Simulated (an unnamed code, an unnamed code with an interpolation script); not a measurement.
**G0W0 band structure of TlInSe2 (I4/mcm)**

Wanted: quasiparticle gap and band widths of TlInSe2 (I4/mcm) over the whole zone.

Program: the unnamed code. Level of theory: LDA, Wannier functions and G0W0, plane waves, PAW. Results are calculated unless marked as measured.

## (1) Set-up

The structure is tetragonal, space group I4/mcm (No. 140). Conventional cell: a = 8.064 Å, b = 8.064 Å, c = 6.833 Å, α = 90.00°, β = 90.00°, γ = 90.00°. Tl has 2 Tl at 3.42 Å and 8 Se at 3.43 Å nearest. Nearest to In lie 4 Se at 2.62 Å. Nearest to Se lie 2 In at 2.62 Å and 4 Tl at 3.43 Å. Farther neighbours and most contacts between anions are not listed.

The cell and positions come from the Crystallography Open Database and are kept as given unless a step says otherwise. Spin-orbit coupling is left out unless a step names it.

## (2) LDA bands

The cheap functional maps the bands first; the places of the edges decide which points the dearer methods must see.

This step: DFT, LDA, plane waves, PAW; PAW set soft_1.

File input.yaml:

```yaml
crystal:
  lattice:
    - [-4.032, 4.032, 3.4165]
    - [4.032, -4.032, 3.4165]
    - [4.032, 4.032, -3.4165]
  atoms:
    - { symbol: Tl, position: [0.25, 0.25, 0.0] }
    - { symbol: Tl, position: [0.75, 0.75, 0.0] }
    - { symbol: In, position: [0.75, 0.25, 0.5] }
    - { symbol: In, position: [0.25, 0.75, 0.5] }
    - { symbol: Se, position: [0.674, 0.174, 0.848] }
    - { symbol: Se, position: [0.174, 0.326, 0.5] }
    - { symbol: Se, position: [0.326, 0.826, 0.152] }
    - { symbol: Se, position: [0.826, 0.674, 0.5] }
kpoints:
  mp_grid: { grid: [4, 4, 4] }
  band_path:
    path:
      - [[0.0, 0.0, 0.0], [0.0, 0.0, 0.5], [-0.5, 0.5, 0.5], [0.0, 0.0, 0.0], [0.42949891, 0.42949891, -0.42949891]]
      - [[-0.42949891, 0.57050109, 0.42949891], [-0.5, 0.5, 0.5]]
      - [[0.0, 0.0, 0.5], [0.25, 0.25, 0.25], [0.0, 0.5, 0.0], [0.0, 0.0, 0.0]]
    npoints: 10
hamiltonian:
  xc: lda
  pseudopotentials: { kind: paw, paw: { folder: soft_1 }, xc_functional: pbe }
scf:
  occupations: { method: fermi_dirac, width: 0.02 }
  n_extra_bands: 118
output:
  eigenvalues: true
  forces: true
  stress: true
  fatbands: true
  write_density: true
  write_potential: true
  elf: true
  volumetric_format: npy
```

Started as:

```
$ dft run input.yaml --threads 2 --pin off --max-ram 92160MiB --backend cuda --events-out ev --progress --plain --runs-dir out --devices 1 --max-vram 13GiB
```

Numbers of over 12 decimals in the logs are rounded to 6 here.

Output:

```text
scf.n_extra_bands = 118 over 58 filled bands (N_el = 116.0): the run solves 176 bands
GPUs: using 1 of 1 available (devices: 1).
Engine: dft, x86_64-unknown-linux-gnu
Pseudopotentials: kind: paw
Pseudopotential: Tl, paw, valence charge 13, recommended cutoff 420 eV (normal), soft_1/Tl.paw
Pseudopotential: In, paw, valence charge 13, recommended cutoff 420 eV (normal), soft_1/In.paw
Pseudopotential: Se, paw, valence charge 16, recommended cutoff 420 eV (normal), soft_1/Se.paw
Functional definition: SPW92
  exchange = slater_x
  correlation = pw_c
device memory: the entry about to start is reckoned to put 4.8 GiB on a device that reports 62.1 GiB free (of which the cap on the GPU budget leaves the run 13.0 GiB)
GPU FFT provider: cuFFT
GPU libraries: cuBLAS 13.8.2, cuFFT 12.4.0, cuSOLVER 12.3.4
Crystal: 8 atoms, lattice volume = 222.168 Å³
Basis set: ecut = 420 eV, 4367 PW (Γ)
Bands: 176, of which v1, the nominal top of the filled ones, is band 58 counted from 1 (57 counted from 0)
Symmetry: 16 space group operations
Space group: I4/mcm (ITA 140), of the structure as read, at distance tolerance 6.1e-5 Å
k-points: 13 of 64
Non-local potential: Tl, projectors of the file, l = 0: 2, l = 1: 2, l = 2: 2, l = 3: 1
Non-local potential: In, projectors of the file, l = 0: 2, l = 1: 2, l = 2: 2, l = 3: 1
Non-local potential: Se, projectors of the file, l = 0: 2, l = 1: 2, l = 2: 3, l = 3: 1
PAW form: soft (Blöchl's): semilocal exchange-correlation on the pseudo side does not see the compensation charge
PAW frozen core: Tl, regenerated for the run's functional, and the local potential with it (the file was generated under x = pbe(κ = 0.804, μ = 0.219515), c = pbe(β = 0.066725))
PAW frozen core: In, regenerated for the run's functional, and the local potential with it (the file was generated under x = pbe(κ = 0.804, μ = 0.219515), c = pbe(β = 0.066725))
PAW frozen core: Se, regenerated for the run's functional, and the local potential with it (the file was generated under x = pbe(κ = 0.804, μ = 0.219515), c = pbe(β = 0.066725))
PAW one-centre angular grid: Tl, 590 points (default); XC on 64 Gauss nodes
PAW one-centre angular grid: In, 590 points (default); XC on 64 Gauss nodes
PAW one-centre angular grid: Se, 590 points (default); XC on 64 Gauss nodes
Initial density: superposition of atomic densities (chi_scale 0.1, normalization cell, long waves kept (reshape's long-wave potential 0.04 eV rms))
Initial wavefunctions: pseudopotential atomic-orbital guess
GPU buffer pool allocated for 91125 grid points (all kernels)
GPU transforms: local potential and band sums: pruned to the plane-wave sphere, on 45×45×45
Functional: x = slater, c = lda
SCF iter   1: F=—  HF=-54749.376340 eV  |F-HF|=—  |Δ(HF+E_count)|=         —  Δρ=3.62e-2  dr2=4.55e0  ethr=3.10e-3  ⟨swp⟩=6.1  Hψ=11141  notcnv=0  defer=718
preconditioner: auto → Resta (q_TF=auto, 2.448 Å⁻¹)  ε∞=1.6  [insulator: Δε(μ)=0.227 eV  Ē_g=28.878 eV  σ=0.020 eV  W_gap=0.99  n_scr=54 (ndim 8)  ℏωp=21.7 eV  f_vac=0.000  D(μ)=0.01/eV (n_scr^D=0)  ε∞_Penn≈1.6]
SCF iter   2: F=—  HF=-54747.865642 eV  |F-HF|=—  |Δ(HF+E_count)|=    1.51e0  Δρ=1.47e-2  dr2=6.95e-1  ethr=3.10e-3  ⟨swp⟩=2.0  Hψ=2726  notcnv=0  defer=1446
SCF iter   3: F=—  HF=-54747.582302 eV  |F-HF|=—  |Δ(HF+E_count)|=   2.83e-1  Δρ=2.65e-3  dr2=1.89e-2  ethr=5.99e-4  ⟨swp⟩=2.6  Hψ=1519  notcnv=0  defer=1446
SCF iter   4: F=—  HF=-54747.575924 eV  |F-HF|=—  |Δ(HF+E_count)|=   6.38e-3  Δρ=5.33e-4  dr2=4.84e-4  ethr=1.63e-5  ⟨swp⟩=2.0  Hψ=2846  notcnv=0  defer=1449
SCF iter   5: F=—  HF=-54747.576245 eV  |F-HF|=—  |Δ(HF+E_count)|=   3.20e-4  Δρ=1.43e-4  dr2=2.89e-5  ethr=4.17e-7  ⟨swp⟩=2.0  Hψ=1593  notcnv=0  defer=1449
SCF iter   6: F=—  HF=-54747.576216 eV  |F-HF|=—  |Δ(HF+E_count)|=   2.88e-5  Δρ=2.29e-5  dr2=6.52e-7  ethr=2.49e-8  ⟨swp⟩=2.0  Hψ=1593  notcnv=0  defer=1449
SCF iter   7: F=-54747.576216 eV  HF=-54747.576216 eV  |F-HF|=2.28e-9  |Δ(HF+E_count)|=   1.11e-7  Δρ=5.70e-6  dr2=4.88e-8  ethr=8.62e-11  ⟨swp⟩=18.1  Hψ=22866  notcnv=0
SCF 1 converged in 7 iterations: F = -54747.576216 eV  dr2 = 4.88e-8
[...]
device memory: the entry about to start is reckoned to put 4.2 GiB on a device that reports 59.9 GiB free (of which the cap on the GPU budget leaves the run 13.0 GiB)
NSCF: frozen V_eff on 83 k-points
SCF converged after 7 iterations
Free energy (F): -54747.576216 eV
Harris-Foulkes:  -54747.576216 eV  (|F-HF|=2.28e-9)
Internal energy: -54747.576215 eV  (E = F + TS)
E sigma→0 (E₀):  -54747.576216 eV
Entropy (-TS):   -0.000000 eV (-0.000 meV/atom)
Fermi energy:    7.855891 eV
--- Per-component energies (eV) ---
  E_band       = -1697.086331
  E_kinetic    = 1413.691317
  E_local      = -15086.110008  (includes V_loc(G=0)·N_el)
  E_nonlocal   = -100.171309
  E_hartree    = 7342.948089
  E_xc         = -991.812884
  E_vxc        = -790.657509  (∫ρ·V_xc dr)
  E_paw        = -36097.950925  (= ΣΔE_a)
  E_vpaw       = -1819.735100  (= ΣTr[D̂ρ^β])
  E_aug_tail   = -0.001364  (compensation charges beyond the density's cutoff)
  E_ewald      = -11237.324757
  E_core_change = 9.155626  (= ΣΔE_core)
  E_smearing   = -0.000000  (= −TS)
  E_closure    = 0.000000  (closes the sum)
  Σ components = -54747.576216   (vs F -54747.576216, Δ=0.00e0)
--- Forces (eV/Å), atoms counted from 1 ---
  atom   1  Tl    -0.00000000    -0.00000000    -0.00000000
  atom   2  Tl     0.00000000    -0.00000000     0.00000000
  atom   3  In     0.00000000     0.00000000     0.00000000
  atom   4  In    -0.00000000     0.00000000    -0.00000000
  atom   5  Se    -0.06008616    -0.06008616     0.00000000
  atom   6  Se     0.06008616    -0.06008616    -0.00000000
  atom   7  Se     0.06008616     0.06008616    -0.00000000
  atom   8  Se    -0.06008616     0.06008616     0.00000000
  max |Σ_I F_I| component: 1.39e-17 eV/Å
--- Stress (GPa, compression-positive) ---
       -2.094128      -0.000000      -0.000000
       -0.000000      -2.094128       0.000000
       -0.000000      -0.000000      -2.338666
  P = ⅓ Tr σ = -2.1756 GPa (-21.756 kbar)
--- Band table (eV; the first three rows and the last of 13) ---
  k-point 0: bands = [... 54 lower, 6.3982, 6.3982, 6.4757, 6.6410, 9.2903, 10.3270, 10.5482, 11.3550, ... 114 higher]
  k-point 1: bands = [... 54 lower, 5.8296, 6.3717, 6.7104, 6.8319, 8.9833, 9.8032, 9.8556, 11.2986, ... 114 higher]
  k-point 2: bands = [... 54 lower, 5.9304, 6.3965, 6.4352, 6.7961, 9.0948, 9.1776, 9.3164, 10.2442, ... 114 higher]
  k-point 12: bands = [... 54 lower, 6.0826, 6.0826, 6.7581, 7.6430, 8.0687, 9.8237, 10.0492, 10.0492, ... 114 higher]
```

It took 24 s on 1 × NVIDIA H100 80GB HBM3 (shared by 6 runs) with 2 threads of AMD EPYC 7R13 (Zen 3), shared host; peak memory 1.2 GiB.

This step gave:

```
pressure             : -2.176 GPa
filled bands         : 58
gap                  : 0.4257 eV
valence top at       : M
conduction bottom at : M
least direct gap     : 0.4257 eV
```

The gap is direct, at (-0.500, 0.500, 0.500).

Electronic bands along the path, in eV, zero at the top of the highest nominally filled band:

| point | band 55 | band 56 | band 57 | band 58 | band 59 | band 60 | band 61 | band 62 |
| --- | --- | --- | --- | --- | --- | --- | --- | --- |
| Γ | -1.24 | -1.24 | -1.17 | -1.00 | 1.65 | 2.68 | 2.91 | 3.71 |
| halfway | -1.81 | -1.27 | -0.93 | -0.81 | 1.34 | 2.16 | 2.21 | 3.66 |
| X | -1.71 | -1.25 | -1.21 | -0.85 | 1.45 | 1.53 | 1.67 | 2.60 |
| halfway | -1.57 | -1.50 | -1.22 | -0.48 | 0.70 | 1.75 | 2.17 | 2.73 |
| M | -1.56 | -1.56 | -0.88 | 0.00 | 0.43 | 2.18 | 2.41 | 2.41 |
| halfway | -1.64 | -1.47 | -1.36 | -0.76 | 1.54 | 1.70 | 1.87 | 3.48 |
| Γ | -1.24 | -1.24 | -1.17 | -1.00 | 1.65 | 2.68 | 2.91 | 3.71 |
| halfway | -1.31 | -1.31 | -0.96 | -0.93 | 1.41 | 2.32 | 2.45 | 2.45 |
| Z | -1.52 | -1.52 | -0.89 | -0.04 | 0.58 | 1.92 | 1.92 | 2.40 |
| jump to Z0 | -1.52 | -1.52 | -0.89 | -0.04 | 0.58 | 1.92 | 1.92 | 2.40 |
| halfway | -1.55 | -1.55 | -0.89 | -0.01 | 0.46 | 2.20 | 2.20 | 2.24 |
| M | -1.56 | -1.56 | -0.88 | 0.00 | 0.43 | 2.18 | 2.41 | 2.41 |
| jump to X | -1.71 | -1.25 | -1.21 | -0.85 | 1.45 | 1.53 | 1.67 | 2.60 |
| halfway | -1.58 | -1.55 | -1.02 | -0.77 | 0.79 | 2.16 | 2.61 | 2.91 |
| P | -1.67 | -1.67 | -1.05 | -1.05 | 1.59 | 1.59 | 3.56 | 3.56 |
| halfway | -1.60 | -1.60 | -1.16 | -1.16 | 1.64 | 1.64 | 3.30 | 3.30 |
| N | -1.40 | -1.40 | -1.10 | -1.10 | 1.67 | 1.67 | 2.93 | 2.93 |
| halfway | -1.64 | -1.34 | -1.28 | -0.90 | 1.82 | 2.01 | 2.58 | 3.42 |
| Γ | -1.24 | -1.24 | -1.17 | -1.00 | 1.65 | 2.68 | 2.91 | 3.71 |

ELF in the ac plane of the conventional cell at fractional y = 0.000, with atoms of Tl and In within 0.2 Å of it. It is the smooth field of the valence electrons, not physical close to the nuclei.

Ten even steps from '_' (0.00) to '@' (0.55), each cell a mean:
```
----::..::**@@@@%%**==----++##@@@@##==....::--
##**==::..==##%%##++------==**####++::::--++**
**####==::::==++====------====++++--..--**##**
..==##**::..::----==::__..--==--::....==##**::
..::****--....::----______::==--::....++##==__
..--##**--..::----==::__..--==--::....==##++::
**####==::::==++====------====++==--..--**##**
##**++::::==**##**==------==**####++::::--**##
----::..::**@@@@%%**------==##@@@@##==....::--
::......--**@@@@%%**--::--++##@@@@%%==......::
++==--..::++%%@@##++==----==**%%%%**--..::==++
####**--..--++**++==========++****==::::++####
--++##++::..--======--..::======--::..==**##==
..::##**--....------..____::==--::....++##++..
..::##**--....------..____::==--::....++##==..
--++##++::..::======--..::--====--....==####==
####**--::::++**++==========++****==..::++####
++++--::::++%%%%##++==----==**%%%%**--..::==++
::......::**@@@@%%**==::--++##@@@@%%==......::
```
Columns run along a (8.1 Å), rows up along c (6.8 Å), edges of the conventional cell, whose origin can differ from the input's. Atoms in or near the plane, at fractional coordinates: Tl at (0.00, 0.25), Tl at (0.00, 0.75), In at (0.50, 0.75), In at (0.50, 0.25).

Electrostatic potential energy in the ac plane of the conventional cell at fractional y = 0.000, with atoms of Tl and In within 0.2 Å of it. With pseudopotentials it is smooth inside the atoms' cores, unlike the true potential.

Values in eV, 10 rows by 16 columns, each cell a mean:
```
  4   8  11  12  11  10   8   5   4   7   9  11  12  11   9   5
-29 -14   6  11  11   8  -5 -23 -25 -12   6  11  11   9  -6 -27
-34 -28   2  10  11   7 -15 -31 -31 -24   2  10  11   7 -18 -35
-22  -7   8  11  11   9   0 -16 -18  -6   7  11  11   9  -1 -19
  7   9  11  12  11  10   9   7   7   8  10  11  12  11  10   7
  4   8  11  12  11  10   8   5   4   7   9  11  12  11   9   5
-29 -14   6  11  11   8  -5 -23 -25 -12   6  11  11   9  -6 -27
-34 -28   2  10  11   7 -15 -31 -31 -24   2  10  11   7 -18 -35
-22  -7   8  11  11   9   0 -16 -18  -6   7  11  11   9  -1 -19
  7   9  11  12  11  10   9   7   7   9  10  11  12  11  10   7
```
Columns run along a (8.1 Å; values clipped at the 3rd and 97th percentile), rows up along c (6.8 Å), edges of the conventional cell, whose origin can differ from the input's. Atoms in or near the plane, at fractional coordinates: Tl at (0.00, 0.25), Tl at (0.00, 0.75), In at (0.50, 0.75), In at (0.50, 0.25).

[end of part 1 of 3]

[Paths, hosts, dates, memory and timing lines, banners, echoed tables and standing remarks are left out of the program output.]

[Logs are printed without paths, hosts, clocks, repeated set-up lines and the standing remarks that a program may print on its own settings, such as how far it seeks lower states.]

[Runs of the session that timed out or met a known fault of the program may be left out.]

[Hosts, paths, dates, database ids (printed as entryN), source tags and the programs' standing remarks are cut or masked in the printed files.]
